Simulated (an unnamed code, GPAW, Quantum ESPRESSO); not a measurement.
# The (001) face of SrAlSi (slab Sr3Al4Si4): surface electronic structure, part 4 of 7

Wanted: the bands by layer, the work function or ionisation potential, and valence spectra of the (001) face of SrAlSi (slab Sr3Al4Si4).

unnamed code, Quantum ESPRESSO 7.5 and GPAW 26.7.0; DFT, LDA, plane-wave PAW, default files, scalar-relativistic (the session's first sound run).

So far, work function, upper face (eV): step 3 (relaxing the atoms) 4.77; step 4 (bands by layer) 4.77.

## (5) The same cell in Quantum ESPRESSO

This step: DFT, LDA, plane waves, ultrasoft GBRV pseudopotentials, scalar-relativistic (Quantum ESPRESSO 7.5).

The main run's cell is run in Quantum ESPRESSO, with other potentials, to see which digits hang on the program.

Contents of scf.in:

```
&control
  calculation = 'scf'
  prefix = 'pes'
  outdir = './tmp'
  pseudo_dir = './pp'
  tprnfor = .true.
/
&system
  ibrav = 0
  nat = 11
  ntyp = 3
  ecutwfc = 40.0
  ecutrho = 200.0
  occupations = 'smearing'
  nbnd = 44
  smearing = 'fd'
  degauss = 0.00367
/
&electrons
  conv_thr = 6.6e-08
  mixing_beta = 0.3
  electron_maxstep = 120
  mixing_mode = 'local-TF'
/
ATOMIC_SPECIES
Al 26.9815 al_lda_v1.uspp.F.UPF
Si 28.0850 si_lda_v1.uspp.F.UPF
Sr 87.6200 sr_lda_v1.uspp.F.UPF
CELL_PARAMETERS angstrom
 4.249780218 0.000000000 0.000000000
 -2.124890109 3.680417629 0.000000000
 0.000000000 0.000000000 28.338488270
ATOMIC_POSITIONS crystal
Al 0.333333333 0.666666667 0.752748159
Si 0.666666667 0.333333333 0.742464739
Sr 0.000000000 0.000000000 0.668280320
Al 0.333333333 0.666666667 0.584328706
Si 0.666666667 0.333333333 0.584328706
Sr 0.000000000 0.000000000 0.500000000
Al 0.333333333 0.666666667 0.415671294
Si 0.666666667 0.333333333 0.415671294
Sr 0.000000000 0.000000000 0.331719680
Al 0.333333333 0.666666667 0.247251841
Si 0.666666667 0.333333333 0.257535261
K_POINTS automatic
12 12 1 0 0 0
```

Command:

```console
> OMP_NUM_THREADS=1 mpirun -n 4 pw.x -nk 4 -in scf.in > scf.out
```

Output:

```text
Program PWSCF v.7.5 starts

     This program is part of the open-source Quantum ESPRESSO suite
     for quantum simulation of materials; please cite
         "P. Giannozzi et al., J. Phys.:Condens. Matter 21 395502 (2009);
         "P. Giannozzi et al., J. Phys.:Condens. Matter 29 465901 (2017);
         "P. Giannozzi et al., J. Chem. Phys. 152 154105 (2020);
          URL
     in publications or presentations arising from this work. More details at

     Parallel version (MPI & OpenMP), running on       4 processor cores
     Number of MPI processes:                 4
     Threads/MPI process:                     1

     MPI processes distributed on     1 nodes
     37506 MiB available memory on the printing compute node when the environment starts

     Current dimensions of program PWSCF are:
     Max number of different atomic species (ntypx) = 10
     Max number of k-points (npk) =  40000
     Max angular momentum in pseudopotentials (lmaxx) =  4
     Message from routine setup:
     using ibrav=0 with symmetry is DISCOURAGED, use correct ibrav instead

     K-points division:     npool     =       4
     Subspace diagonalization in iterative solution of the eigenvalue problem:
     a serial algorithm will be used

     G-vector sticks info
     --------------------
     sticks:   dense  smooth     PW     G-vecs:    dense   smooth      PW
     Sum         889     721    211               142585   102059   16203

     Using Slab Decomposition

     bravais-lattice index     =            0
     lattice parameter (alat)  =       8.0309  a.u.
     unit-cell volume          =    2991.1408 (a.u.)^3
     number of atoms/cell      =           11
     number of atomic types    =            3
     number of electrons       =        58.00
     number of Kohn-Sham states=           44
     kinetic-energy cutoff     =      40.0000  Ry
     charge density cutoff     =     200.0000  Ry
     scf convergence threshold =      6.6E-08
     mixing beta               =       0.3000
     number of iterations used =            8  local-TF  mixing
     Exchange-correlation= SLA  PZ   NOGX NOGC
                           (   1   1   0   0   0   0   0)

     celldm(1)=   8.030921  celldm(2)=   0.000000  celldm(3)=   0.000000
     celldm(4)=   0.000000  celldm(5)=   0.000000  celldm(6)=   0.000000

     crystal axes: (cart. coord. in units of alat)
               a(1) = (   1.000000   0.000000   0.000000 )
               a(2) = (  -0.500000   0.866025   0.000000 )
               a(3) = (   0.000000   0.000000   6.668224 )

     reciprocal axes: (cart. coord. in units 2 pi/alat)
               b(1) = (  1.000000  0.577350 -0.000000 )
               b(2) = (  0.000000  1.154701  0.000000 )
               b(3) = (  0.000000 -0.000000  0.149965 )

     PseudoPot. # 1 for Al read from file:
     ./pp/al_lda_v1.uspp.F.UPF
     Pseudo is Ultrasoft + core correction, Zval =  3.0
     Generated by new atomic code, or converted to UPF format
     Using radial grid of  893 points,  3 beta functions with:
                l(1) =   0
                l(2) =   1
                l(3) =   2
     Q(r) pseudized with  8 coefficients,  rinner =    0.900   0.900   0.900
                                                       0.900   0.900

     PseudoPot. # 2 for Si read from file:
     ./pp/si_lda_v1.uspp.F.UPF
     Pseudo is Ultrasoft + core correction, Zval =  4.0
     Generated by new atomic code, or converted to UPF format
     Using radial grid of  899 points,  6 beta functions with:
                l(1) =   0
                l(2) =   0
                l(3) =   1
                l(4) =   1
                l(5) =   2
                l(6) =   2
     Q(r) pseudized with  8 coefficients,  rinner =    0.900   0.900   0.900
                                                       0.900   0.900

     PseudoPot. # 3 for Sr read from file:
     ./pp/sr_lda_v1.uspp.F.UPF
     Pseudo is Ultrasoft + core correction, Zval = 10.0
     Generated by new atomic code, or converted to UPF format
     Using radial grid of  883 points,  6 beta functions with:
                l(1) =   0
                l(2) =   0
                l(3) =   1
                l(4) =   1
                l(5) =   2
                l(6) =   2
     Q(r) pseudized with  6 coefficients,  rinner =    1.400   1.400   1.400
                                                       1.400   1.400

     atomic species   valence    mass     pseudopotential
     Al                3.00    26.98150     Al( 1.00)
     Si                4.00    28.08500     Si( 1.00)
     Sr               10.00    87.62000     Sr( 1.00)

     12 Sym. Ops. (no inversion) found

   Cartesian axes

     site n.     atom                  positions (alat units)
         1        Al     tau(   1) = (  -0.0000000   0.5773503   5.0194937  )
         2        Si     tau(   2) = (   0.5000000   0.2886751   4.9509215  )
         3        Sr     tau(   3) = (   0.0000000   0.0000000   4.4562432  )
         4        Al     tau(   4) = (  -0.0000000   0.5773503   3.8964350  )
         5        Si     tau(   5) = (   0.5000000   0.2886751   3.8964350  )
         6        Sr     tau(   6) = (   0.0000000   0.0000000   3.3341122  )
         7        Al     tau(   7) = (  -0.0000000   0.5773503   2.7717895  )
         8        Si     tau(   8) = (   0.5000000   0.2886751   2.7717895  )
         9        Sr     tau(   9) = (   0.0000000   0.0000000   2.2119813  )
        10        Al     tau(  10) = (  -0.0000000   0.5773503   1.6487308  )
        11        Si     tau(  11) = (   0.5000000   0.2886751   1.7173029  )

     number of k points=    19  Fermi-Dirac smearing, width (Ry)=  0.0037
                       cart. coord. in units 2pi/alat
        k(    1) = (   0.0000000   0.0000000   0.0000000), wk =   0.0138889
        k(    2) = (   0.0000000   0.0962250   0.0000000), wk =   0.0833333
        k(    3) = (   0.0000000   0.1924501   0.0000000), wk =   0.0833333
        k(    4) = (   0.0000000   0.2886751   0.0000000), wk =   0.0833333
        k(    5) = (   0.0000000   0.3849002   0.0000000), wk =   0.0833333
        k(    6) = (   0.0000000   0.4811252   0.0000000), wk =   0.0833333
        k(    7) = (   0.0000000  -0.5773503   0.0000000), wk =   0.0416667
        k(    8) = (   0.0833333   0.1443376   0.0000000), wk =   0.0833333
        k(    9) = (   0.0833333   0.2405626   0.0000000), wk =   0.1666667
        k(   10) = (   0.0833333   0.3367877   0.0000000), wk =   0.1666667
        k(   11) = (   0.0833333   0.4330127   0.0000000), wk =   0.1666667
        k(   12) = (   0.0833333   0.5292377   0.0000000), wk =   0.1666667
[...]
estimated scf accuracy    <       0.00003683 Ry

     iteration # 12     ecut=    40.00 Ry     beta= 0.30
     Davidson diagonalization with overlap
     ethr =  6.35E-08,  avg # of iterations =  2.0

     negative rho (up, down):  2.019E-01 0.000E+00

     total energy              =    -275.89336144 Ry
     estimated scf accuracy    <       0.00000746 Ry

     iteration # 13     ecut=    40.00 Ry     beta= 0.30
     Davidson diagonalization with overlap
     ethr =  1.29E-08,  avg # of iterations =  2.3

     negative rho (up, down):  2.021E-01 0.000E+00

     total energy              =    -275.89336121 Ry
     estimated scf accuracy    <       0.00000505 Ry

     iteration # 14     ecut=    40.00 Ry     beta= 0.30
     Davidson diagonalization with overlap
     ethr =  8.71E-09,  avg # of iterations =  2.0

     negative rho (up, down):  2.021E-01 0.000E+00

     total energy              =    -275.89336255 Ry
     estimated scf accuracy    <       0.00000027 Ry

     iteration # 15     ecut=    40.00 Ry     beta= 0.30
     Davidson diagonalization with overlap
     ethr =  4.61E-10,  avg # of iterations =  3.9

     negative rho (up, down):  2.021E-01 0.000E+00

     total energy              =    -275.89336260 Ry
     estimated scf accuracy    <       0.00000019 Ry

     iteration # 16     ecut=    40.00 Ry     beta= 0.30
     Davidson diagonalization with overlap
     ethr =  3.31E-10,  avg # of iterations =  2.0

     negative rho (up, down):  2.021E-01 0.000E+00

     End of self-consistent calculation

          k = 0.0000 0.0000 0.0000 ( 12593 PWs)   bands (ev):

   -33.1841 -32.9764 -32.9764 -15.3740 -15.1772 -15.1718 -15.1589 -15.1589
   -14.9696 -14.9696 -14.9696 -14.9696  -7.5086  -7.2479  -6.5956  -6.5696
    -1.7666  -1.0167  -0.0129   0.6081   0.8414   0.8414   1.0020   1.0020
     1.6408   1.6408   1.6512   1.6512   2.4793   3.0529   3.1229   3.4917
     3.4917   3.6380   3.7834   3.8984   3.8984   3.9994   4.6926   4.7331
     4.7331   4.9499   4.9500   5.0189

          k = 0.0000 0.0962 0.0000 ( 12690 PWs)   bands (ev):

   -33.1833 -32.9757 -32.9757 -15.3704 -15.1753 -15.1708 -15.1684 -15.1619
   -14.9841 -14.9841 -14.9728 -14.9727  -7.4378  -7.1872  -6.5357  -6.5128
    -1.6790  -0.9432   0.0253   0.2798   0.4125   0.6027   0.7502   0.8574
     1.0668   1.1016   1.5174   1.5189   2.6023   3.2322   3.4121   3.7095
     3.7834   3.8077   3.9180   4.1020   4.3674   4.4226   4.4738   4.7357
     4.7983   4.8332   4.9868   5.0110

          k = 0.0000 0.1925 0.0000 ( 12720 PWs)   bands (ev):

   -33.1813 -32.9735 -32.9735 -15.3606 -15.2101 -15.1702 -15.1630 -15.1589
   -15.0233 -15.0233 -14.9814 -14.9814  -7.2305  -7.0097  -6.3588  -6.3437
    -1.4288  -0.7944  -0.7677  -0.5558  -0.0537  -0.0074   0.3499   0.5271
     0.5329   0.7579   1.2513   1.2518   2.5564   2.9612   3.4151   3.6444
     3.7812   4.1249   4.3089   4.4434   4.5705   4.6317   4.8934   5.1124
     5.1429   5.2549   5.3243   5.5835

          k = 0.0000 0.2887 0.0000 ( 12776 PWs)   bands (ev):

   -33.1785 -32.9706 -32.9706 -15.3473 -15.2599 -15.1815 -15.1493 -15.1458
[...]
5.5913   5.6134   5.7470   6.2412

          k = 0.0000 0.3849 0.0000 ( 12800 PWs)   bands (ev):

[...]
5.9855   6.2274   6.2681   6.3746

          k = 0.0000 0.4811 0.0000 ( 12806 PWs)   bands (ev):

[...]
6.0441   6.2916   6.7428   6.7676

          k = 0.0000-0.5774 0.0000 ( 12802 PWs)   bands (ev):

[...]
6.2295   6.4056   6.7218   6.9750

          k = 0.0833 0.1443 0.0000 ( 12692 PWs)   bands (ev):

[...]
5.0440   5.1624   5.1733   5.3834

          k = 0.0833 0.2406 0.0000 ( 12752 PWs)   bands (ev):

[...]
5.2382   5.5468   5.5886   5.9560

          k = 0.0833 0.3368 0.0000 ( 12778 PWs)   bands (ev):

[...]
5.6959   5.8660   5.9101   6.3427

          k = 0.0833 0.4330 0.0000 ( 12794 PWs)   bands (ev):

[...]
5.9563   6.1908   6.4786   6.7261

          k = 0.0833 0.5292 0.0000 ( 12784 PWs)   bands (ev):

[...]
6.2548   6.3057   6.7178   6.8699

          k = 0.1667 0.2887 0.0000 ( 12782 PWs)   bands (ev):

[...]
5.3799   5.6086   5.6236   5.9469

          k = 0.1667 0.3849 0.0000 ( 12801 PWs)   bands (ev):

[...]
5.7569   5.8438   6.0943   6.3983

          k = 0.1667 0.4811 0.0000 ( 12799 PWs)   bands (ev):

[...]
6.2340   6.3525   6.5315   6.7368

          k = 0.1667 0.5774 0.0000 ( 12800 PWs)   bands (ev):

[...]
6.1798   6.5167   6.5226   7.0087

          k = 0.2500 0.4330 0.0000 ( 12796 PWs)   bands (ev):

[...]
5.7823   5.9339   6.1527   6.5715

          k = 0.2500 0.5292 0.0000 ( 12789 PWs)   bands (ev):

[...]
-3.6112  -3.6065  -2.9160  -2.9157  -1.7431  -1.4629  -0.7069  -0.6774
     0.5096   0.7639   1.4120   1.6968   1.7327   1.9118   2.8470   3.0243
     4.2513   4.7440   4.9144   5.0328   5.4368   5.6090   5.7051   5.9422
     6.0161   6.4519   6.5061   6.6984

          k = 0.3333 0.5774 0.0000 ( 12780 PWs)   bands (ev):

   -33.1714 -32.9633 -32.9633 -15.3143 -15.2965 -15.2958 -15.1166 -15.1165
   -15.1148 -15.1127 -15.1112 -15.1111  -5.5406  -5.5053  -4.8069  -4.8069
    -3.7175  -3.6667  -3.0012  -3.0012  -1.9928  -1.6475  -0.8698  -0.8314
     0.6275   0.8807   1.3948   1.7296   1.8404   1.8889   2.7932   2.8743
     4.5656   4.6155   5.1281   5.4640   5.5379   5.5533   5.9768   6.0308
     6.2879   6.5246   6.6272   6.7435

     the Fermi energy is     2.0813 ev

!    total energy              =    -275.89336261 Ry
     estimated scf accuracy    <       0.00000002 Ry
     smearing contrib. (-TS)   =      -0.00222229 Ry
     internal energy E=F+TS    =    -275.89114031 Ry

     The total energy is F=E-TS. E is the sum of the following terms:
     one-electron contribution =   -1316.67374973 Ry
     hartree contribution      =     668.17434087 Ry
     xc contribution           =     -88.39921907 Ry
     ewald contribution        =     461.00748762 Ry

     convergence has been achieved in  16 iterations

     negative rho (up, down):  2.021E-01 0.000E+00

     Forces acting on atoms (cartesian axes, Ry/au):

     atom    1 type  1   force =     0.00000000   -0.00000000   -0.00005697
     atom    2 type  2   force =     0.00000000    0.00000000   -0.00011099
     atom    3 type  3   force =     0.00000000    0.00000000    0.00012014
     atom    4 type  1   force =     0.00000000   -0.00000000   -0.00430099
     atom    5 type  2   force =     0.00000000   -0.00000000   -0.00540072
     atom    6 type  3   force =     0.00000000    0.00000000    0.00000000
     atom    7 type  1   force =    -0.00000000    0.00000000    0.00430099
     atom    8 type  2   force =     0.00000000   -0.00000000    0.00540072
     atom    9 type  3   force =    -0.00000000   -0.00000000   -0.00012014
     atom   10 type  1   force =    -0.00000000    0.00000000    0.00005697
     atom   11 type  2   force =     0.00000000   -0.00000000    0.00011099

     Total force =     0.009767     Total SCF correction =     0.000404

     XML data file, charge density, pseudopotentials, collected wavefunctions

     Called by init_run:

     Called by electrons:

     Called by c_bands:

     Called by *egterg:

     Called by h_psi:

     General routines

     Parallel routines

=------------------------------------------------------------------------------=
   JOB DONE.
=------------------------------------------------------------------------------=
```

Numbers from this step:

```yaml
free_energy: -3753.7204 eV
fermi_energy: 2.081 eV
```

## (6) Quantum ESPRESSO: planar potential

pp.x writes the bare plus Hartree potential and average.x takes its planar mean, whose flat part in the vacuum is the vacuum level.

Contents of pp.in:

```
&inputpp
  prefix = 'pes'
  outdir = './tmp'
  filplot = 'v.dat'
  plot_num = 11
/
```

Contents of average.in:

```
1
v.dat
1.0
400
3
3.779
```

Command:

```console
> OMP_NUM_THREADS=1 pp.x -in pp.in > pp.out
> OMP_NUM_THREADS=1 average.x < average.in > average.out
```

Output:

```text
[banner, memory and clock lines left out]
Program POST-PROC v.7.5 starts

          URL

     ./tmp/pes.save/

     IMPORTANT: XC functional enforced from input :
     Exchange-correlation= PZ
                           (   1   1   0   0   0   0   0)
     Any further DFT definition will be discarded
     Please, verify this is what you really want

     G-vector sticks info

     negative rho (up, down):  2.021E-01 0.000E+00

     Calling punch_plot, plot_num =  11
     Writing data to file  v.dat
     Message from routine chdens:
     namelist plot not found or invalid, exiting
```

This step gave:

```yaml
work_function_upper_face: 4.783 eV
work_function_lower_face: 4.783 eV
```

The planar mean, electrostatic potential oscillates, so the rows of the table below give means over windows of 2.41 Å about each position, cut where the curve ends. Its maxima inside the range that stand out by 2 % of the span (Å: eV): 8.3: -0.385, 10.6: 0.0838, 13.0: 0.134, 15.4: 0.134, 17.8: 0.0838, 20.0: -0.385. Its minima: 7.2: -11.9, 9.4: -13.8, 11.8: -13.2, 14.2: -14.0, 16.6: -13.2, 18.9: -13.8, 21.2: -11.9.

From the Fermi level. The planar mean, electrostatic potential by z; means over each step:

z (Å), planar mean, electrostatic potential (eV) and a bar from the least value:
```
     1.21        4.8 ##############################
     3.62        4.8 ##############################
     6.03       -0.8 ###############
     8.44       -6.5 
    10.85       -5.8 ##
    13.26       -5.9 ##
    15.67       -5.7 ##
    18.08       -5.9 ##
    20.48       -5.9 ##
    22.90        2.8 #########################
    25.30        4.8 ##############################
    27.72        4.8 ##############################
```

[end of part 4 of 7]

[Logs are printed without paths, hosts, clocks, repeated set-up lines and the standing remarks that a program may print on its own settings, such as how far it seeks lower states.]

[Hosts, paths, dates, database ids (printed as entryN), source tags and the programs' standing remarks are cut or masked in the printed files.]

[Maps of the electrostatic potential energy from the unnamed code leave out the sawtooth potential of an applied field or a dipole correction, so their vacuum need not be flat; work functions include it.]
